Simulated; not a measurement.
# SbSI (Pnma): how G0W0 depends on its starting point, part 2 of 2

How much of the starting functional survives in the G0W0 gap of SbSI (Pnma)?

G0W0 on several functionals, plane waves, PAW. Known limits of the many-body steps: not at the basis limit; no spin-orbit coupling; coarse k mesh.

So far. Step 2 (G0W0 on LDA): The gap on the mesh goes from 1.45 eV to 2.15 eV, a correction of +0.70 eV. Between the two edge states, bare exchange in place of the xc potential would open the gap by 5.54 eV, and correlation takes back 4.83 eV.

The database entry behind the starting cell differs from later determinations by our own check (chain axis about 1.5 % long), so it need not match the best structure at ambient conditions.

In doubt: masses and optical values from hybrid runs of this build are listed as unsure (steps 3, 4), which bears on the screening that GW takes from such a start.

### 3. G0W0 on HSE06

The same correction from a different start measures what one shot leaves open.

This step: G0W0 on HSE06, plane waves, PAW.

File input.yaml:

```yaml
crystal:
  lattice:
    - [8.49, 0.0, 0.0]
    - [0.0, 4.16, 0.0]
    - [0.0, 0.0, 10.1]
  atoms:
    - { symbol: Sb, position: [0.1164504664, 0.25, 0.8747998122] }
    - { symbol: Sb, position: [0.8835495336, 0.75, 0.1252001878] }
    - { symbol: Sb, position: [0.6164504664, 0.25, 0.6252001878] }
    - { symbol: Sb, position: [0.3835495336, 0.75, 0.3747998122] }
    - { symbol: S, position: [0.8426985438, 0.25, 0.9594393797] }
    - { symbol: S, position: [0.1573014562, 0.75, 0.0405606203] }
    - { symbol: S, position: [0.3426985438, 0.25, 0.5405606203] }
    - { symbol: S, position: [0.6573014562, 0.75, 0.4594393797] }
    - { symbol: I, position: [0.5156151656, 0.25, 0.1753025536] }
    - { symbol: I, position: [0.4843848344, 0.75, 0.8246974464] }
    - { symbol: I, position: [0.0156151656, 0.25, 0.3246974464] }
    - { symbol: I, position: [0.9843848344, 0.75, 0.6753025536] }
kpoints:
  mp_grid: { grid: [2, 4, 2] }
hamiltonian:
  xc: hse06
scf:
  occupations: { method: fixed }
gw:
  n_empty_bands: 1064
  ecut_chi: 120.0
  qp_bands: [v4, c4]
  qp_kpoints: band_edges
  screening: { model: contour_deformation }
```

On the command line:

```bash
dft run input.yaml --threads 3 --pin off --max-ram 92160MiB --backend cuda --events-out ev --progress --plain --runs-dir out --devices 1 --max-vram 13GiB
```

Numbers of over 12 decimals in the logs are rounded to 6 here.

What it wrote:

```text
GPUs: using 1 of 1 available (devices: 1).
[...]
davidson cushion auto → on  (no smearing: the cushion is to keep the highest requested band from converging to the state above it; pin scf.eigensolver.cushion to override)
[...]
GPU FFT provider: cuFFT
GPU libraries: cuBLAS 13.8.2, cuFFT 12.4.0, cuSOLVER 12.3.4
Crystal: 12 atoms, lattice volume = 356.716 Å³
Basis set: ecut = 420 eV, 6941 PW (Γ)
Bands: 92, of which v1, the nominal top of the filled ones, is band 76 counted from 1 (75 counted from 0)
Symmetry: 8 space group operations
[...]
k-points: 12 of 16
[...]
GPU buffer pool allocated for 129600 grid points (all kernels)
[...]
SCF iter   1: F=—  HF=-59601.424598 eV  |F-HF|=—  |Δ(HF+E_count)|=         —  Δρ=1.34e-3  dr2=5.15e-3  ethr=1.77e-3  ⟨swp⟩=10.8  Hψ=4873  notcnv=0
[...]
SCF iter   4: F=-59601.430920 eV  HF=-59601.430858 eV  |F-HF|=6.22e-5  |Δ(HF+E_count)|=   4.04e-4  Δρ=2.19e-4  dr2=1.49e-4  ethr=5.36e-7  ⟨swp⟩=3.0  Hψ=2630  notcnv=0
SCF 1 stopped early in 4 iterations: F = -59601.430920 eV  dr2 = 1.49e-4
[...]
GPU FFT provider: cuFFT
GPU libraries: cuBLAS 13.8.2, cuFFT 12.4.0, cuSOLVER 12.3.4
[...]
GPU buffer pool allocated for 129600 grid points (all kernels)
[...]
Free energy (F): -59638.851002 eV
Frozen-core exchange: fock
[...]
Internal energy: -59638.851002 eV  (E = F + TS)
E sigma→0 (E₀):  -59638.851002 eV
Fermi energy:    6.293117 eV
[...]
--- Band table (eV; the first three rows and the last of 12) ---
  k-point 0: bands = [... 72 lower, 5.3821, 5.7319, 5.7830, 5.9749, 8.7237, 8.8299, 9.1825, 9.3400, ... 3 higher]
  k-point 1: bands = [... 72 lower, 5.8317, 5.8317, 6.0735, 6.0735, 8.5968, 8.5968, 9.1615, 9.1615, ... 3 higher]
  k-point 2: bands = [... 72 lower, 5.8507, 5.9825, 6.0094, 6.2384, 9.0397, 9.5067, 9.6736, 9.8668, ... 3 higher]
  k-point 11: bands = [... 72 lower, 5.7827, 5.7827, 5.7827, 5.7827, 9.6618, 9.6618, 9.6618, 9.6618, ... 3 higher]
  guard bands above this table: 9 of the run's 92 bands. The solve was not asked for them (output.publish_guard_bands: true or output.eigenvalues: true publishes all)
[...]
0    73      5.3821   -17.3642     1.7347   -15.4116  0.7636     5.1634     5.1642  root
     0    74      5.7319   -16.8223     1.1566   -15.4503  0.7743     5.5159     5.5165  root
     0    75      5.7830   -17.1177     1.6716   -15.2398  0.7651     5.5760     5.5767  root
     0    76      5.9749   -17.1925     1.4739   -15.5265  0.7677     5.7823     5.7828  root
     0    77      8.7237    -9.8262    -3.3145   -13.1664  0.7925     8.7494     8.7494  root
     0    78      8.8299    -9.7013    -3.4348   -13.2012  0.7898     8.8951     8.8950  root
     0    79      9.1825    -9.8991    -3.4200   -13.4146  0.7878     9.2781     9.2780  root
     0    80      9.3400    -9.5859    -3.5638   -13.1875  0.7853     9.3779     9.3778  root
[...]
11    77      9.6618    -9.3114    -3.6242   -12.9831  0.7865     9.7093     9.7093  root
    11    78      9.6618    -9.3114    -3.6242   -12.9831  0.7865     9.7093     9.7093  root
    11    79      9.6618    -9.3114    -3.6242   -12.9831  0.7865     9.7093     9.7093  root
    11    80      9.6618    -9.3114    -3.6242   -12.9831  0.7865     9.7093     9.7093  root
```

Run time: 5.9 min. Hardware: 1 × NVIDIA H100 80GB HBM3 (shared by 6 runs) with 3 threads of AMD EPYC 7R13 (Zen 3), shared host; peak memory 5.4 GiB.

Numbers from this step:

- bands summed: 1140
- RPA ε∞ on this mesh (eigenvalues): 5.484, 7.311, 9.920
- plane waves in the screening matrix: 1063
- q-points in the mesh: 16
- G0W0 gap on the mesh: 2.452 eV
- k of the valence top: 0, -0.5, -0.5
- k of the conduction bottom: -0.5, 0, -0.5
- starting gap on the mesh: 2.187 eV
- Z at the valence top: 0.7757
- Z at the conduction bottom: 0.7964
- least direct G0W0 gap on the computed points: 2.727 eV

Against the run with 2×4×2 mesh, 1064 empty bands, screening to 120 eV on LDA, the gap moves by +0.30 eV, while the start moved by +0.74 eV.

### 4. G0W0 on PBE0

This step: G0W0 on PBE0, plane waves, PAW.

input.yaml, as its differences from that of step 3:

```diff
@@ -21,3 +21,3 @@
 hamiltonian:
-  xc: hse06
+  xc: pbe0
 scf:
```

What it wrote:

```text
GPUs: using 1 of 1 available (devices: 1).
[...]
GPU FFT provider: cuFFT
GPU libraries: cuBLAS 13.8.2, cuFFT 12.4.0, cuSOLVER 12.3.4
Crystal: 12 atoms, lattice volume = 356.716 Å³
Basis set: ecut = 420 eV, 6941 PW (Γ)
Bands: 92, of which v1, the nominal top of the filled ones, is band 76 counted from 1 (75 counted from 0)
Symmetry: 8 space group operations
[...]
k-points: 12 of 16
[...]
0    79      9.5033    -9.8570    -3.3498   -13.0659  0.8035     9.3626     9.3624  root
     0    80      9.6719    -9.5379    -3.4847   -12.8189  0.8015     9.4686     9.4681  root
[...]
11    77      9.9920    -9.2686    -3.5375   -12.6169  0.8024     9.8032     9.8028  root
    11    78      9.9920    -9.2686    -3.5375   -12.6169  0.8024     9.8032     9.8028  root
    11    79      9.9920    -9.2686    -3.5375   -12.6169  0.8024     9.8032     9.8028  root
    11    80      9.9920    -9.2686    -3.5375   -12.6169  0.8024     9.8032     9.8028  root
[key lines of the parts left out:]
Free energy (F): -59632.839693 eV
Fermi energy:    5.960192 eV
```

Wall time 5.2 min (1 × NVIDIA H100 80GB HBM3 (shared by 6 runs) with 3 threads); peak memory 5.4 GiB.

Numbers from this step:

| Quantity | Value |
| --- | --- |
| bands summed | 1140 |
| RPA ε∞ on this mesh (eigenvalues) | 4.965, 6.441, 8.524 |
| plane waves in the screening matrix | 1063 |
| G0W0 gap on the mesh | 2.629 eV |
| k of the valence top | 0, -0.5, -0.5 |
| k of the conduction bottom | -0.5, 0, -0.5 |
| starting gap on the mesh | 2.831 eV |
| least direct G0W0 gap on the computed points | 2.907 eV |

Against the run with 2×4×2 mesh, 1064 empty bands, screening to 120 eV on HSE06, the gap moves by +0.18 eV, while the start moved by +0.64 eV.

### 5. Side by side

All on the 2×4×2 mesh with 1064 empty bands and screening to 120 eV. Times are wall times on 1 × NVIDIA H100 80GB HBM3 (shared by 6 runs) with 3 threads of AMD EPYC 7R13 (Zen 3), shared host, good to a factor of about two.

```
start  starting gap (eV)  shift (eV)  G0W0 gap (eV)  RPA ε∞ (harmonic mean)  Z (valence, conduction)     time
  LDA               1.45       +0.70           2.15                    9.81               0.74, 0.77     93 s
HSE06               2.19       +0.26           2.45                    7.14               0.78, 0.80  5.9 min
 PBE0               2.83       −0.20           2.63                    6.33               0.79, 0.81  5.2 min
```

The parts of the quasiparticle energy at the two band edges (eV; QP = start + Σx + Σc − Vxc):

```
  run               edge  start      Σx     Σc     Vxc     Z    QP
  LDA        valence top   6.47  -17.24   1.31  -15.62  0.74  6.16
  LDA  conduction bottom   7.92   -9.75  -3.53  -13.67  0.77  8.31
HSE06        valence top   6.29  -17.25   1.23  -15.78  0.78  6.06
HSE06  conduction bottom   8.48   -9.30  -3.47  -12.80  0.80  8.51
 PBE0        valence top   5.96  -17.26   1.15  -16.11  0.79  5.97
 PBE0  conduction bottom   8.79   -9.27  -3.40  -12.47  0.81  8.59
```

For a hybrid start, Vxc holds its share of exact exchange.

### 6. Outcome

| Property | Result |
| --- | --- |
| G0W0@LDA | 2.15 eV (start 1.45 eV) |
| G0W0@HSE06 | 2.45 eV (start 2.19 eV) |
| G0W0@PBE0 | 2.63 eV (start 2.83 eV) |
| known limits | not at the basis limit; no spin-orbit coupling; coarse k mesh |

The starting gaps span 1.39 eV and the G0W0 gaps 0.48 eV. Between LDA and PBE0, 0.48 eV of the 1.39 eV survives, 35 %. PBE0 screens less than LDA (ε∞ 6.33 against 9.81). Of the 0.48 eV by which its G0W0 gap is higher, the correlation part gives +0.29 eV, and exchange with the one-particle terms, which follow the orbitals, +0.19 eV. On PBE0 the correction is negative: that start lies above its own G0W0 value. The smallest correction, −0.20 eV, is on PBE0, the start nearest to reproducing itself, though another is as near within the errors. Bands and cutoff are finite, so the gap is not at the basis limit. The miss can reach some tenths of an eV and take either sign; the mesh is an error of its own. The 2×4×2 mesh is coarse for this cell (its supercell is 17 Å along the shortest edge). The RPA ε∞ on it, from the LDA start, is 7.15, 10.40 and 14.28; such meshes misread the long-range screening, most where the gap is narrow. The program warns that the mesh is coarse for exact exchange, which bears on the hybrid start's gap. The many-body steps are scalar-relativistic: spin-orbit coupling is not in them.

[Paths, hosts, dates, memory and timing lines, banners, echoed tables and standing remarks are left out of the program output.]

[Logs are printed without paths, hosts, clocks, repeated set-up lines and the standing remarks that a program may print on its own settings, such as how far it seeks lower states.]

[Runs of the session that timed out or met a known fault of the program may be left out.]

[Cells called generated may have been cut or substituted from an entry of the Crystallography Open Database or the Materials Project.]

[Hosts, paths, dates, database ids (printed as entryN), source tags and the programs' standing remarks are cut or masked in the printed files.]
